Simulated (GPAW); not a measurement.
**Second-order optical response of AlN**

Wanted: χ(2) of AlN below and across the gap.

Method: DFT, PBE, plane-wave PAW (GPAW data sets), scalar-relativistic, independent-particle second-harmonic generation, in GPAW 26.7.0.

## (1) Starting point

It takes space group F-43m (No. 216, cubic). Conventional cell: a = 4.368 Å, b = 4.368 Å, c = 4.368 Å, α = 90.00°, β = 90.00°, γ = 90.00°. Nearest to Al lie 4 N at 1.89 Å. N has 4 Al at 1.89 Å nearest. Farther neighbours and most contacts between anions are not listed.

## (2) Ground state

The self-consistent density comes first; it also tells whether there is a gap, which decides the occupations and the need for a Drude term.

This step: DFT, PBE, plane-wave PAW (GPAW data sets), scalar-relativistic, ground state (GPAW 26.7.0).

Input file gs.py:

```python
from ase import Atoms
from ase.dft.bandgap import bandgap
from gpaw import GPAW, PW, FermiDirac

atoms = Atoms(['Al', 'N'],
              cell=[[0.000000000000, 2.183993559600, 2.183993559600],
                    [2.183993559600, 0.000000000000, 2.183993559600],
                    [2.183993559600, 2.183993559600, 0.000000000000]],
              scaled_positions=[[0.000000000000, 0.000000000000, 0.000000000000],
                                [0.250000000000, 0.250000000000, 0.250000000000]],
              pbc=[True, True, True])
atoms.calc = GPAW(mode=PW(500), xc='PBE', kpts={'size': (9, 9, 9), 'gamma': True},
                  occupations=FermiDirac(0.05), maxiter=150, txt='gs.txt')
print('energy (eV)', atoms.get_potential_energy())
print('Fermi level (eV)', atoms.calc.get_fermi_level())
print('valence electrons', atoms.calc.get_number_of_electrons())
print('gap (eV)', bandgap(atoms.calc, output=None)[0])
print('direct gap (eV)', bandgap(atoms.calc, direct=True, output=None)[0])
atoms.calc.write('gs.gpw')
```

On the command line:

```bash
OMP_NUM_THREADS=1 python gs.py
```

Numbers of over 12 decimals in the logs are rounded to 6 here.

Output:

```text
__  _  _
 | _ |_)|_||  |
 |__||  | ||/\| - 26.7.0

Versions:
  Python: 3.12.14
  ASE:    3.29.0
  Numpy:  2.5.5
  Scipy:  1.18.1
  Libxc:  7.0.0

Input parameters:
  mode=PW(ecut=500.0),
  kpts=MonkhorstPack(size=(9, 9, 9), gamma=True),
  maxiter=150,
  occupations=Occupations(name='fermi-dirac', width=0.05, fixmagmom=False),
  xc=XC(name='PBE')

Diagonalizing LCAO Hamiltonian
Converting LCAO to pw mode

           N
[...]
|          6 |        18.554 |     0.000 |
|          7 |        18.554 |     0.000 |

Gap: 3.463 eV
Transition (v -> c):
  (s=0, k=0, n=3, [0.00, 0.00, 0.00]) -> (s=0, k=30, n=4, [0.44, 0.44, 0.00])
Direct/indirect transitions are different
Direct gap: 4.111 eV
Transition at: (s=0, k=0, n=3, [0.00, 0.00, 0.00])

--- standard output ---
energy (eV) -14.211698
Fermi level (eV) 6.986134
valence electrons 8.0
gap (eV) 3.462880
direct gap (eV) 4.110783
[key lines of the parts left out:]
Converged in 8 steps
Free energy:     -14.211698
dipole moment: (-8.615108, -8.615108, -8.615108)  # |e|*Ang
```

Elapsed: 3 s, on 1 thread of Arm Neoverse V2, shared host; peak memory 0.12 GiB.

Numbers from this step:

| Quantity | Value |
| --- | --- |
| energy | -14.21 eV |
| Fermi energy | 6.986 eV |
| gap on the k-mesh | 3.463 eV |
| direct gap on the mesh | 4.111 eV |
| electrons | 8 |

There is a gap, 3.46 eV on this mesh (points off the mesh can give less).

## (3) Momentum matrix elements

First the matrix elements, on the mesh without point-group folding.

This step: DFT, PBE, plane-wave PAW (GPAW data sets), scalar-relativistic, bands at fixed density, momentum matrix elements (GPAW 26.7.0).

Input file nlo.py:

```python
from ase.dft.bandgap import bandgap
from gpaw import GPAW, FermiDirac
from gpaw.nlopt.matrixel import make_nlodata

calc = GPAW('gs.gpw').fixed_density(kpts={'size': (12, 12, 12), 'gamma': False}, nbands=22, convergence={'bands': 16},
                                    occupations=FermiDirac(0.001), symmetry={'point_group': False, 'time_reversal': True}, txt='nlo.txt')
print('gap (eV)', bandgap(calc, output=None)[0])
print('direct gap (eV)', bandgap(calc, direct=True, output=None)[0])
print('top band over the Fermi level (eV)', min(calc.get_eigenvalues(kpt=k)[15] for k in range(len(calc.get_ibz_k_points()))) - calc.get_fermi_level())
calc.write('nlo.gpw', mode='all')
make_nlodata('nlo.gpw', ni=0, nf=16).write('mml.npz')
```

On the command line:

```bash
OMP_NUM_THREADS=1 python nlo.py
```

Output:

```text
Diagonalizing LCAO Hamiltonian
Converting LCAO to pw mode
convergence criteria:
- Maximum integral of absolute [eigenst]ate change: 4e-08 eV^2 / valence electron
maximum number of iterations: 150

SCF iterations
|iter     |      energy | eigst |  dens |
|iter:   1||             | +2.95 |       |
|iter:   2||             | +1.25 |       |
|iter:   3||             | -1.22 |       |
|iter:   4||             | -3.02 |       |
|iter:   5||             | -5.06 |       |
|iter:   6||             | -6.67 |       |
|iter:   7||             | -7.76c|       |
SCF steps: 7
  __  _  _
[...]
Versions:
  Python: 3.12.14
  ASE:    3.29.0
  Numpy:  2.5.5
  Scipy:  1.18.1
  Libxc:  7.0.0

Input parameters:
  mode=PW(ecut=500.0),
  convergence={'bands': 16},
  gpts=array([16, 16, 16]),
  kpts=MonkhorstPack(size=(12, 12, 12), gamma=False),
  maxiter=150,
  nbands=22,
  occupations=Occupations(name='fermi-dirac', width=0.001, fixmagmom=False),
  parallel={},
  symmetry=Symmetry(point_group=False),
  xc=XC(name='PBE')

--- standard output ---
gap (eV) 3.400108
direct gap (eV) 4.263530
top band over the Fermi level (eV) 29.236249
At least 0.02 GB of memory is required on master.
Calculating momentum matrix elements for spin channel 0.
6.100502s |----------------------------------------| Time: 2.871s
```

Elapsed: 90 s, on 1 thread; peak memory 0.45 GiB.

Numbers from this step:

```
direct gap on the mesh : 4.264 eV
```

## (4) Second-harmonic generation

χ(2) couples two photons to one and vanishes in a crystal with a centre of inversion.

This step: DFT, PBE, plane-wave PAW (GPAW data sets), scalar-relativistic, independent-particle second-harmonic generation (GPAW 26.7.0).

Input file shg.py:

```python
import numpy as np
from gpaw.mpi import world
from gpaw.nlopt.basic import NLOData
from gpaw.nlopt.shg import get_shg

nlodata = NLOData.load('mml.npz', comm=world)
w = np.linspace(0.05, 6, 121)
for pol in ['xyz']:
    x = get_shg(nlodata, freqs=w, eta=0.05, pol=pol, eshift=0, gauge='lg', out_name=f'shg_{pol}.npy')
    np.savetxt(f'shg_{pol}.txt', np.c_[w, x[1].real * 1e12, x[1].imag * 1e12], fmt='%.5g', header='eV, Re and Im chi(2) in pm/V')
```

On the command line:

```bash
OMP_NUM_THREADS=1 python shg.py
```

Output:

```text

--- standard output ---
Calculating SHG spectrum (in 1 cores).
Calculation in the lg gauge for element xyz.
At least 60.75 MB of memory is required.
26.159958s |----------------------------------------| Time: 13.214s
```

Run time: 14 s. Hardware: 1 thread; peak memory 0.1 GiB.

Read-outs, printed or worked out from the files:

- largest chi(2) component at low energy: 0.01404 pm/V
- largest chi(2) at a resonance: 62.54 pm/V

Table of |χ(2)(−2ω;ω,ω)|, xyz by pump photon energy:

```csv
pump photon energy (eV),"|χ(2)(−2ω;ω,ω)|, xyz (pm/V)"
0.2,0.0161
0.4,0.0229
0.6,0.0353
0.8,0.0550
1.0,0.0856
1.2,0.133
1.4,0.211
1.6,0.347
1.8,0.626
2.0,1.46
2.2,2.00
2.4,3.07
2.6,3.11
2.8,3.72
3.0,1.83
3.2,5.52
3.4,4.07
3.6,7.97
3.8,12.9
4.0,22.3
4.2,27.4
4.4,29.2
4.6,29.9
4.8,19.9
5.0,15.2
5.2,26.6
5.4,23.2
5.6,48.1
5.8,58.3
6.0,60.8
```

## (5) Shift current

Without inversion, absorption moves charge within the cell, which gives a direct current under uniform light.

This step: DFT, PBE, plane-wave PAW (GPAW data sets), scalar-relativistic, independent-particle shift current (GPAW 26.7.0).

Input file shift.py:

```python
import numpy as np
from gpaw.mpi import world
from gpaw.nlopt.basic import NLOData
from gpaw.nlopt.shift import get_shift

nlodata = NLOData.load('mml.npz', comm=world)
w = np.linspace(0.0, 8, 121)
for pol in ['xyz']:
    x = get_shift(nlodata, freqs=w, eta=0.2, pol=pol, eshift=0, Etol=0.01, out_name=f'shift_{pol}.npy')
    np.savetxt(f'shift_{pol}.txt', np.c_[w, x[1].real * 1e6], fmt='%.5g', header='eV, sigma in uA/V^2')
```

On the command line:

```bash
OMP_NUM_THREADS=1 python shift.py
```

Output:

```text

--- standard output ---
Calculating shift current (in 1 cores).
Calculation for element xyz.
At least 60.75 MB of memory is required.
1.621788s |----------------------------------------| Time: 0.661s
```

The job ended after 1.3 s (1 thread; peak memory 0.1 GiB).

This step gave:

* largest shift conductivity in size: 5.606 uA/V²

Table of shift-current conductivity, xyz by photon energy:

photon energy (eV), shift-current conductivity, xyz (uA/V²) and a bar from the least value:
```
     0.00       0.00 #############################
     0.25       0.00 #############################
     0.50       0.00 #############################
     0.75       0.00 #############################
     1.00       0.00 #############################
     1.25      -0.01 #############################
     1.50      -0.01 #############################
     1.75      -0.01 #############################
     2.00      -0.01 #############################
     2.25      -0.01 #############################
     2.50      -0.01 #############################
     2.75      -0.02 #############################
     3.00      -0.02 #############################
     3.25      -0.02 #############################
     3.50      -0.02 #############################
     3.75      -0.01 #############################
     4.00       0.00 #############################
     4.25       0.05 ##############################
     4.50       0.09 ##############################
     4.75       0.13 ##############################
     5.00       0.12 ##############################
     5.25       0.03 #############################
     5.50      -0.07 #############################
     5.75      -0.22 ############################
     6.00      -0.32 ############################
     6.25      -0.42 ###########################
     6.50      -0.74 #########################
     6.75      -0.81 #########################
     7.00      -1.18 #######################
     7.25      -2.12 ##################
     7.50      -1.95 ###################
     7.75      -2.52 ################
     8.00      -5.61
```

## (6) Summary of results

```json
{
 "largest chi(2) component at low energy (second-harmonic generation, xyz)": "0.0140 pm/V",
 "largest shift conductivity in size (shift current)": "5.61 uA/V²"
}
```

What this shows: The largest component at low energy is 0.0140 pm/V; the highest resonance of the components run reaches 63 pm/V on the program's fine grid, a height that hangs on mesh and broadening. Heights and fine structure depend on the k-mesh and the broadening typed. These are independent-particle sums without local fields or excitons, and a gap that is too small makes χ(2) too large. Second-order sums converge slowly in k, and this mesh is coarse, so single components can be off by a large factor.

[Machine, clock and banner lines and Python warnings are left out of the logs.]

[Logs are printed without paths, hosts, clocks, repeated set-up lines and the standing remarks that a program may print on its own settings, such as how far it seeks lower states.]

[Hosts, paths, dates, database ids (printed as entryN), source tags and the programs' standing remarks are cut or masked in the printed files.]
